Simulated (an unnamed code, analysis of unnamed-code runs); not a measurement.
# V_Re-H in monolayer ReSe2: energy, spin and levels, part 2 of 2

Question: what does V_Re-H cost in monolayer ReSe2, which spin state does it take, and where do its states lie against the vacuum level? Model: a cell of 48 host atoms with 1 Re taken out and 1 H put in, with vacuum above and below.

unnamed code; plane-wave PAW DFT, PBEsol and LDA; supercells relaxed in a periodic cell with vacuum, the primitive cell and the final single points with the Coulomb interaction cut along the normal.

So far. Step 4 (Band edges against the vacuum level): No search for the edges ended, so they are those of this mesh alone, and the true gap can be smaller. The valence top lies 5.14 eV and the conduction bottom 3.84 eV below the vacuum level: a gap of 1.30 eV.

### Step 5. Relaxing the neutral defect

Level of this step: plane-wave PAW DFT, PBEsol, fully periodic cell with vacuum; relaxation of a defect in a monolayer at fixed charge, a uniform background where charged; PAW set soft_1 (unnamed code).

Atoms start from random displacements, so no symmetry is imposed. The relaxation runs in a plain periodic cell, 18 Å high against 34 Å with the cut-off, with 14 Å between the perfect sheet and its image; that is cheaper, but a defect with a dipole feels the field of its images there. Several total moments are run in turn (0 without spin polarisation, the others held), because an open shell can settle in more than one spin state.

Contents of q0.relax/input.yaml:

```yaml
crystal:
  lattice:
    - [13.50750044, -0.0496067, 0.0]
    - [-6.46683519, 11.4240147, 0.0]
    - [0.0, 0.0, 18.0]
  atoms:
    - { symbol: Re, position: [0.00609895, 0.00135792, 0.50116584] }
    - { symbol: Re, position: [0.29718875, 0.30472843, 0.49883416] }
    - { symbol: Re, position: [0.49238041, 0.27769157, 0.50359374] }
    - { symbol: Re, position: [0.31090729, 0.02839478, 0.49640626] }
    - { symbol: Se, position: [0.1204156, 0.44356188, 0.42103824] }
    - { symbol: Se, position: [0.1828721, 0.36252447, 0.57896176] }
    - { symbol: Se, position: [0.42939187, 0.35948015, 0.60462071] }
    - { symbol: Se, position: [0.37389583, 0.4466062, 0.39537929] }
    - { symbol: Se, position: [0.45508936, 0.11388747, 0.59281966] }
    - { symbol: Se, position: [0.34819834, 0.19219888, 0.40718034] }
    - { symbol: Se, position: [0.10323682, 0.19698836, 0.43099321] }
    - { symbol: Se, position: [0.20005088, 0.10909799, 0.56900679] }
    - { symbol: Re, position: [0.00609895, 0.50135792, 0.50116584] }
    - { symbol: Re, position: [0.29718875, 0.80472843, 0.49883416] }
    - { symbol: Re, position: [0.49238041, 0.77769157, 0.50359374] }
    - { symbol: Se, position: [0.1204156, 0.94356188, 0.42103824] }
    - { symbol: Se, position: [0.1828721, 0.86252447, 0.57896176] }
    - { symbol: Se, position: [0.42939187, 0.85948015, 0.60462071] }
    - { symbol: Se, position: [0.37389583, 0.9466062, 0.39537929] }
    - { symbol: Se, position: [0.45508936, 0.61388747, 0.59281966] }
    - { symbol: Se, position: [0.34819834, 0.69219888, 0.40718034] }
    - { symbol: Se, position: [0.10323682, 0.69698836, 0.43099321] }
    - { symbol: Se, position: [0.20005088, 0.60909799, 0.56900679] }
    - { symbol: Re, position: [0.50609895, 0.00135792, 0.50116584] }
    - { symbol: Re, position: [0.79718875, 0.30472843, 0.49883416] }
    - { symbol: Re, position: [0.99238041, 0.27769157, 0.50359374] }
    - { symbol: Re, position: [0.81090729, 0.02839478, 0.49640626] }
    - { symbol: Se, position: [0.6204156, 0.44356188, 0.42103824] }
    - { symbol: Se, position: [0.6828721, 0.36252447, 0.57896176] }
    - { symbol: Se, position: [0.92939187, 0.35948015, 0.60462071] }
    - { symbol: Se, position: [0.87389583, 0.4466062, 0.39537929] }
    - { symbol: Se, position: [0.95508936, 0.11388747, 0.59281966] }
    - { symbol: Se, position: [0.84819834, 0.19219888, 0.40718034] }
    - { symbol: Se, position: [0.60323682, 0.19698836, 0.43099321] }
    - { symbol: Se, position: [0.70005088, 0.10909799, 0.56900679] }
    - { symbol: Re, position: [0.50609895, 0.50135792, 0.50116584] }
    - { symbol: Re, position: [0.79718875, 0.80472843, 0.49883416] }
    - { symbol: Re, position: [0.99238041, 0.77769157, 0.50359374] }
    - { symbol: Re, position: [0.81090729, 0.52839478, 0.49640626] }
    - { symbol: Se, position: [0.6204156, 0.94356188, 0.42103824] }
    - { symbol: Se, position: [0.6828721, 0.86252447, 0.57896176] }
    - { symbol: Se, position: [0.92939187, 0.85948015, 0.60462071] }
    - { symbol: Se, position: [0.87389583, 0.9466062, 0.39537929] }
    - { symbol: Se, position: [0.95508936, 0.61388747, 0.59281966] }
    - { symbol: Se, position: [0.84819834, 0.69219888, 0.40718034] }
    - { symbol: Se, position: [0.60323682, 0.69698836, 0.43099321] }
    - { symbol: Se, position: [0.70005088, 0.60909799, 0.56900679] }
    - { symbol: H, position: [0.323904, 0.498696, 0.46324978] }
basis:
  ecutwfc: 420
  xc_grid: 2
hamiltonian:
  xc: pbesol
  pseudopotentials: { kind: paw, paw: { folder: soft_1 }, xc_functional: pbe }
kpoints:
  mp_grid: { grid: [2, 2, 1] }
scf:
  occupations: { method: fixed }
  max_iter: 80
output:
  forces: true
relax:
  f_tol: 0.03
  max_steps: 80
  random_displacement: { amplitude: 0.08, seed: 4710 }
```

Started as:

```sh
> dft run input.yaml --threads 32 --pin off --max-ram 84787MiB --backend cuda --events-out ev --progress --plain --runs-dir out --max-vram 78GiB
```

Numbers of over 12 decimals in the logs are rounded to 6 here.

Log:

```text
[... repeated set-up lines and file paths are left out, and long positions are rounded to six places ...]
[...]
Crystal: 48 atoms, lattice volume = 2771.804 Å³
Basis set: ecut = 420 eV, 54151 PW (Γ), exchange–correlation on 192×180×250 points (8 copies of the dense FFT grid, shifted against one another)
Bands: 443, of which v1, the nominal top of the filled ones, is band 369 counted from 1 (368 counted from 0)
Symmetry: 1 space group operations
k-points: 4
[...]
SCF iter   1: F=—  HF=-334685.458039 eV  |F-HF|=—  |Δ(HF+E_count)|=         —  Δρ=2.14e-2  dr2=2.72e1  ethr=3.10e-3  ⟨swp⟩=5.0  Hψ=5530  notcnv=0  defer=273
[...]
SCF iter   2: F=—  HF=-334680.749164 eV  |F-HF|=—  |Δ(HF+E_count)|=    4.71e0  Δρ=1.58e-2  dr2=9.66e0  ethr=3.10e-3  ⟨swp⟩=2.2  Hψ=2435  notcnv=0  defer=288
[...]
SCF iter  14: F=-334679.085055 eV  HF=-334679.085060 eV  |F-HF|=5.51e-6  |Δ(HF+E_count)|=   6.71e-6  Δρ=1.46e-5  dr2=1.41e-5  ethr=3.05e-9  ⟨swp⟩=4.0  Hψ=4828  notcnv=0
SCF 1 converged in 14 iterations: F = -334679.085055 eV  dr2 = 1.41e-5
[...]
relax step   1: F+E_penalty+E_count = -334679.08505470 eV  Δ(F+E_penalty+E_count) = +0.000e0 eV  max|allowed force component| = 3.462e0 eV/Å  Δτ_max = 0.0000 Å  (14 SCF iters, dr2 threshold 2.25e-5 eV, accepted)
[...]
relax step   2: F+E_penalty+E_count = -334681.38234338 eV  Δ(F+E_penalty+E_count) = -2.297e0 eV  max|allowed force component| = 1.793e0 eV/Å  Δτ_max = 0.1944 Å  (9 SCF iters, dr2 threshold 1.00e-4 eV, accepted)
relax step   3: F+E_penalty+E_count = -334682.09182814 eV  Δ(F+E_penalty+E_count) = -7.095e-1 eV  max|allowed force component| = 6.325e-1 eV/Å  Δτ_max = 0.1976 Å  (8 SCF iters, dr2 threshold 1.00e-4 eV, accepted)
relax step   5: F+E_penalty+E_count = -334682.31523036 eV  Δ(F+E_penalty+E_count) = -7.285e-2 eV  max|allowed force component| = 1.165e-1 eV/Å  Δτ_max = 0.1950 Å  (8 SCF iters, dr2 threshold 1.34e-5 eV, accepted)
relax step   8: F+E_penalty+E_count = -334682.37579365 eV  Δ(F+E_penalty+E_count) = -1.765e-2 eV  max|allowed force component| = 1.453e-1 eV/Å  Δτ_max = 0.1960 Å  (9 SCF iters, dr2 threshold 2.50e-6 eV, accepted)
relax step  11: F+E_penalty+E_count = -334682.62786201 eV  Δ(F+E_penalty+E_count) = -1.260e-1 eV  max|allowed force component| = 5.082e-1 eV/Å  Δτ_max = 0.1940 Å  (7 SCF iters, dr2 threshold 1.00e-4 eV, accepted)
relax step  14: F+E_penalty+E_count = -334682.79416954 eV  Δ(F+E_penalty+E_count) = -9.777e-3 eV  max|allowed force component| = 2.971e-1 eV/Å  Δτ_max = 0.1045 Å  (7 SCF iters, dr2 threshold 2.19e-5 eV, accepted)
[...]
relax step  17: F+E_penalty+E_count = -334682.80197327 eV  Δ(F+E_penalty+E_count) = -3.990e-3 eV  max|allowed force component| = 2.378e-2 eV/Å  Δτ_max = 0.0380 Å  (6 SCF iters, dr2 threshold 9.63e-6 eV, accepted)
[...]
SCF converged after 5 iterations
[...]
[... 10 atoms left out ...]
  atom  48  H     -0.02358089    -0.01073881     0.00428677
  max |Σ_I F_I| component: 6.57e-5 eV/Å
--- Relaxed structure (18 steps of the walk, 17 accepted, 0 SCFs on fresh bases) ---
  F+E_penalty+E_count = -334682.80197632 eV   max|allowed force component| = 2.358e-2 eV/Å
  atoms:
    - { symbol: Re, position: [0.009869, 0.002448, 0.502018] }
    - { symbol: Re, position: [0.297337, 0.302526, 0.503639] }
    [... 2 atoms left out ...]
    - { symbol: Se, position: [0.098697, 0.436134, 0.404512] }
    - { symbol: Se, position: [0.188982, 0.372095, 0.572024] }
    [... 1 atom left out ...]
    - { symbol: Se, position: [0.372086, 0.453645, 0.405152] }
    [... 6 atoms left out ...]
    - { symbol: Re, position: [0.500505, 0.787835, 0.502924] }
    [... 4 atoms left out ...]
    - { symbol: Se, position: [0.452410, 0.617430, 0.583771] }
    - { symbol: Se, position: [0.362706, 0.693904, 0.410081] }
    [... 1 atom left out ...]
    - { symbol: Se, position: [0.197111, 0.599586, 0.567845] }
    [... 12 atoms left out ...]
    - { symbol: Re, position: [0.504847, 0.500235, 0.503788] }
    [... 11 atoms left out ...]
    - { symbol: H, position: [0.218173, 0.489101, 0.436848] }
```

Elapsed: 22 s, on 1 × NVIDIA GB200 with 32 threads of Arm Neoverse V2, shared host; peak memory 1.7 GiB; 93 s of CPU time.

In the next tables energies count from the displaced start, and moves from the positions in the input.

Relaxation path:

```
step  energy less that of the first step (eV)  largest force component (eV/Å)
   1                                   0.0000                          3.4620
   2                                  -2.2973                          1.7930
   3                                  -3.0068                          0.6325
   4                                  -3.1573                          0.3277
   5                                  -3.2302                          0.1165
   6                                  -3.2596                          0.1341
   7                                  -3.2731                          0.0819
   8                                  -3.2907                          0.1453
   9                                  -3.3268                          0.3592
  10                                  -3.4168                          0.5250
  11                                  -3.5428                          0.5082
  12                                  -3.6566                          0.3665
  13                                  -3.6993                          0.2329
  14                                  -3.7091                          0.2971
  15                                  -3.6990                          0.3922
  16                                  -3.7129                          0.1708
  17                                  -3.7169                          0.0238
  18                                  -3.7169                          0.0236
```

Relaxation step 15 was tried and not accepted.

The atoms that moved most (Å, from the sites as typed, ahead of the random displacement, the mean shift of all atoms taken out):

```
atom      dx      dy      dz  length
 H48  -1.364  -0.114  -0.474   1.449
 Se5  -0.243  -0.094  -0.296   0.395
 Se8  -0.068   0.071   0.177   0.202
Se21   0.187   0.009   0.053   0.195
Se20  -0.057   0.031  -0.162   0.174
 Se6   0.023   0.099  -0.124   0.160
Se23   0.024  -0.118  -0.020   0.122
Re15   0.046   0.106  -0.011   0.116
```

The atoms nearest to the centre after the run:

```
atom  distance (Å)
 H48         1.489
 Se6         2.283
Se20         2.338
 Se8         2.343
Se23         2.426
Se21         2.484
Re36         2.917
 Re2         2.918
 Se5         2.938
```

Among the bonds that opened: Se8–H48 1.70 to 2.41 Å.

Among the atoms that came to bonding distance: Se5–H48 1.52 Å (from 2.59).

All neutral relaxations:

```
moment (μB)  filling    outcome  structures computed  largest displacement from the input (Å)  added thickness (Å)  time
          0    fixed  converged                   18                                     1.45                 0.07  22 s
          2  smeared  converged                   18                                     1.40                 0.07  57 s
```

With the common shift of the atoms taken out, the largest displacement is 1.45 Å, and the sheet with its defect is 0.07 Å thicker than the perfect one.

### Step 6. Energies and states on the vacuum scale

Single points with the cut-off give energies without the images along the normal, and levels against the vacuum; the images in the plane remain.

The cell differs from the one that the last finished run ended in (c 18.000 → 34.000 Å).

Contents of q0.point.pbesol/input.yaml:

```yaml
crystal:
  lattice:
    - [13.50750044, -0.0496067, 0.0]
    - [-6.46683519, 11.4240147, 0.0]
    - [0.0, 0.0, 34.0]
  atoms:
    - { symbol: Re, position: [0.00986902, 0.00244815, 0.50106862] }
    - { symbol: Re, position: [0.29733712, 0.30252591, 0.5019264] }
[... 3 atom lines left out ...]
    - { symbol: Se, position: [0.18898151, 0.37209499, 0.53813019] }
[... 1 atom line left out ...]
    - { symbol: Se, position: [0.37208602, 0.45364496, 0.44978661] }
[... 11 atom lines left out ...]
    - { symbol: Se, position: [0.45241007, 0.61743029, 0.54434947] }
    - { symbol: Se, position: [0.3627058, 0.69390352, 0.45239574] }
[... 1 atom line left out ...]
    - { symbol: Se, position: [0.19711098, 0.59958627, 0.53591818] }
[... 24 atom lines left out ...]
    - { symbol: H, position: [0.21817289, 0.48910067, 0.46656655] }
  periodic: [true, true, false]
basis:
  ecutwfc: 420
  xc_grid: 2
hamiltonian:
  xc: pbesol
  pseudopotentials: { kind: paw, paw: { folder: soft_1 }, xc_functional: pbe }
kpoints:
  mp_grid: { grid: [2, 2, 1] }
scf:
  occupations: { method: fixed }
  max_iter: 80
output:
  forces: true
  eigenvalues: true
  eigenstates: { localisation: true }
  populations: true
checkpoint:
  write: "../q0.point.pbesol.run"
  compress: false
  write_wavefunctions: false
  write_every: 100000
```

Log:

```text
[...]
Crystal: 48 atoms, lattice volume = 5235.629 Å³
Basis set: ecut = 420 eV, 102315 PW (Γ), exchange–correlation on 192×180×480 points (8 copies of the dense FFT grid, shifted against one another)
Bands: 443, of which v1, the nominal top of the filled ones, is band 369 counted from 1 (368 counted from 0)
[...]
k-points: 4
[...]
SCF iter   1: F=—  HF=-334689.131971 eV  |F-HF|=—  |Δ(HF+E_count)|=         —  Δρ=1.55e-2  dr2=2.55e1  ethr=3.10e-3  ⟨swp⟩=7.0  Hψ=6634  notcnv=0  defer=288
[...]
SCF iter   2: F=—  HF=-334685.688394 eV  |F-HF|=—  |Δ(HF+E_count)|=    3.44e0  Δρ=1.37e-2  dr2=2.13e1  ethr=3.10e-3  ⟨swp⟩=4.0  Hψ=3142  notcnv=0  defer=288
[...]
SCF iter  17: F=—  HF=-334682.801846 eV  |F-HF|=—  |Δ(HF+E_count)|=   2.09e-7  Δρ=1.48e-6  dr2=1.97e-7  ethr=1.90e-10  ⟨swp⟩=2.8  Hψ=2229  notcnv=0  defer=288
SCF iter  18: F=-334682.801846 eV  HF=-334682.801846 eV  |F-HF|=3.50e-8  |Δ(HF+E_count)|=   1.08e-7  Δρ=9.41e-7  dr2=7.70e-8  ethr=1.36e-11  ⟨swp⟩=26.8  Hψ=14005  notcnv=0
SCF 1 converged in 18 iterations: F = -334682.801846 eV  dr2 = 7.70e-8
[...]
SCF converged after 18 iterations
Free energy (F): -334682.801846 eV
[...]
--- Löwdin populations: 48 sites ---
[...]
spilling = 0.004520 (of n_electrons = 738.000000)
[...]
```

Wall time 12 s (1 × NVIDIA GB200 with 32 threads); peak memory 7 GiB; 2.3 min of CPU time.

With the cut-off the largest force on the relaxed structure is 0.026 eV/Å, so the structure stays at rest.

From eigenstates.tsv, first k-point; energies on the run's zero. The participation number counts the atoms that a state is spread over, of 48; bands count from 0.

```
spin  band  energy (eV)  occupation  participation  largest share on  share
both   363       -5.594        2.00           28.5               Re4   0.09
both   364       -5.542        2.00           25.5              Se23   0.10
both   365       -5.465        2.00           27.0               Se6   0.10
both   366       -5.333        2.00           28.0               Re3   0.08
both   367       -5.287        2.00           26.4              Re27   0.10
both   368       -5.078        2.00           11.9               Re2   0.20
both   369       -4.463        0.00           11.1              Re36   0.16
both   370       -4.307        0.00           11.5              Se20   0.19
both   371       -3.887        0.00           10.2               Re2   0.23
both   372       -3.835        0.00           20.7              Re27   0.10
both   373       -3.723        0.00           21.2              Re39   0.11
```

Under PBEsol at the first k-point of a 2×2×1 Γ-centred mesh, the highest filled state is spread over 12 of 48 atoms, and the lowest empty one, 0.61 eV above it, is spread over 11 of 48 atoms.

Formation energy from total energies, with Re (hcp) and H (H2 molecule) as references:

```
total moment (μB)  formation energy (eV)
                0                   2.88
                2                   3.26
```

At the limits that the elements set: 2.88 eV (Re-rich) and 1.67 eV (Se-rich); other compounds of these elements are not counted.

Levels in the gap that spread over about a quarter of the atoms at most (wider ones, and those within about 0.1 eV of an edge, are left out):

```
spin  occupation  above the perfect sheet's valence top (eV)  atoms it spreads over
both        0.00                                        0.68                   11.1
both        0.00                                        0.84                   11.5
```

### Step 7. The same structures under LDA

LDA on the structures relaxed with PBEsol shows how much of the energy belongs to the functional at a fixed structure; lattice and atoms are not at rest under it.

q0.point.lda/input.yaml, as its differences from q0.point.pbesol/input.yaml of step 6:

```diff
@@ -24,3 +24,3 @@
 hamiltonian:
-  xc: pbesol
+  xc: lda
   pseudopotentials: { kind: paw, paw: { folder: soft_1 }, xc_functional: pbe }
@@ -34,6 +34,4 @@
   eigenvalues: true
-  eigenstates: { localisation: true }
-  populations: true
 checkpoint:
-  write: "../q0.point.pbesol.run"
+  write: "../q0.point.lda.run"
   compress: false
```

Log:

```text
[...]
Crystal: 48 atoms, lattice volume = 5235.629 Å³
Basis set: ecut = 420 eV, 102315 PW (Γ), exchange–correlation on 192×180×480 points (8 copies of the dense FFT grid, shifted against one another)
Bands: 443, of which v1, the nominal top of the filled ones, is band 369 counted from 1 (368 counted from 0)
[...]
k-points: 4
[...]
SCF iter   1: F=—  HF=-331431.074945 eV  |F-HF|=—  |Δ(HF+E_count)|=         —  Δρ=1.52e-2  dr2=2.59e1  ethr=3.10e-3  ⟨swp⟩=7.0  Hψ=6626  notcnv=0  defer=288
[...]
SCF iter   2: F=—  HF=-331427.345397 eV  |F-HF|=—  |Δ(HF+E_count)|=    3.73e0  Δρ=1.38e-2  dr2=2.23e1  ethr=3.10e-3  ⟨swp⟩=4.0  Hψ=3144  notcnv=0  defer=288
[...]
SCF iter  16: F=—  HF=-331424.219979 eV  |F-HF|=—  |Δ(HF+E_count)|=   8.77e-7  Δρ=2.51e-6  dr2=5.61e-7  ethr=1.28e-10  ⟨swp⟩=3.8  Hψ=2522  notcnv=0  defer=288
SCF iter  17: F=-331424.219980 eV  HF=-331424.219979 eV  |F-HF|=1.80e-7  |Δ(HF+E_count)|=   3.39e-7  Δρ=1.13e-6  dr2=8.16e-8  ethr=1.36e-11  ⟨swp⟩=27.8  Hψ=15196  notcnv=0
SCF 1 converged in 17 iterations: F = -331424.219980 eV  dr2 = 8.16e-8
[...]
SCF converged after 17 iterations
Free energy (F): -331424.219980 eV
[...]
Fermi energy:    -5.196520 eV
[...]
```

Elapsed: 8.6 s, on 1 × NVIDIA GB200 with 32 threads; peak memory 2.2 GiB.

Formation energy from total energies, with Re (hcp) and H (H2 molecule) as references:

```
total moment (μB)  formation energy (eV)
                0                   2.80
                2                   3.21
```

At the limits that the elements set: 2.80 eV (Re-rich) and 1.65 eV (Se-rich); other compounds of these elements are not counted.

Against PBEsol the formation energy goes from 2.88 to 2.80 eV.

### Step 8. Summary of results

```yaml
valence_top_of_the_perfect_sheet_below_vacuum: 5.14 eV
gap_of_the_perfect_sheet_pbesol_on_this_mesh_alone: 1.30 eV
largest_displacement_common_shift_taken_out: 1.45 Å
atoms_nearest_to_the_centre: H 1.49, Se 2.28, Se 2.34, Se 2.34, Se 2.43, Se 2.48 Å
formation_energy_elements_as_references_pbesol: 2.88 eV
formation_energy_elements_as_references_lda: 2.80 eV
moment_of_the_lowest_state_among_those_obtained: 0 μB
levels_over_0p1_ev_inside_the_gap_on_about_a_quarter_of_the_atoms_or_fewer: 2
```

In words: Under PBEsol the neutral defect costs 2.88 eV against the perfect sheet and the elements' reference phases, lowest with the moment held at 0 μB; the state with 2 μB lies 0.37 eV higher. 2 localised Kohn–Sham levels lie inside the gap, counting those on about a quarter of the atoms or fewer and clear of the band edges; the lowest empty one is 0.62 eV below the conduction bottom. Across PBEsol and LDA the formation energy spans 0.09 eV on one structure. Limits: the images lie 13.1 Å apart in the plane; semilocal functionals make the gap too small and spread bound carriers; Kohn–Sham levels are not transition levels, and excitons, strong in sheets, are left out; spin–orbit coupling, which matters for the heavy atoms here, is left out; a free-standing sheet, no substrate.

[Logs are printed without paths, hosts, clocks, repeated set-up lines and the standing remarks that a program may print on its own settings, such as how far it seeks lower states.]

[Hosts, paths, dates, database ids (printed as entryN), source tags and the programs' standing remarks are cut or masked in the printed files.]

[Maps of the electrostatic potential energy from the unnamed code leave out the sawtooth potential of an applied field or a dipole correction, so their vacuum need not be flat.]
